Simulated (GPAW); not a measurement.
An input for GPAW 26.7.0 (KF (Carobbiite)):

```python
import json
import numpy as np
from gpaw.mpi import world
from gpaw.response.g0w0 import G0W0

gw = G0W0('full.gpw',
    filename='gw',
    kpts=[0],
    bands=(6, 10),
    ecut=100,
    nbands=86,
    integrate_gamma='WS',
    ppa=True)
gw.calculate()
res = {mode: {k: v for k, v in r.items() if k != 'sigma_eskwn'}
       for mode, r in gw.all_results.items()}

if world.rank == 0:
    with open('result.json', 'w') as f:
        json.dump(res, f, default=lambda x: x.tolist())
```

```sh
mpirun -n 4 gpaw python run.py
```

The stored states that it reads are on a 6×6×6 mesh. Symmetry: Fm-3m, No. 225, cubic system. Conventional cell: a = 5.344 Å, b = 5.344 Å, c = 5.344 Å, α = 90.00°, β = 90.00°, γ = 90.00°. Nearest to K lie 6 F at 2.67 Å. F has 6 K at 2.67 Å nearest. Farther neighbours and most contacts between anions are not listed.

**Question.** Estimate wall time and host memory on 4 MPI ranks of Intel Xeon Platinum 8488C (Sapphire Rapids), shared host.

It took 2 min; on shared hardware allow 59 s to 3.9 min. Peak host memory was 1.4 GiB.

The screening grows as filled bands × empty bands × pairs of k points, times the square of the screening basis for the matrix.

[Paths, hosts, dates, memory and timing lines, banners, echoed tables and standing remarks are left out of the program output.]

[Logs are printed without paths, hosts, clocks, repeated set-up lines and the standing remarks that a program may print on its own settings, such as how far it seeks lower states.]

[Runs of the session that timed out or met a known fault of the program may be left out.]

[Hosts, paths, dates, database ids (printed as entryN), source tags and the programs' standing remarks are cut or masked in the printed files.]
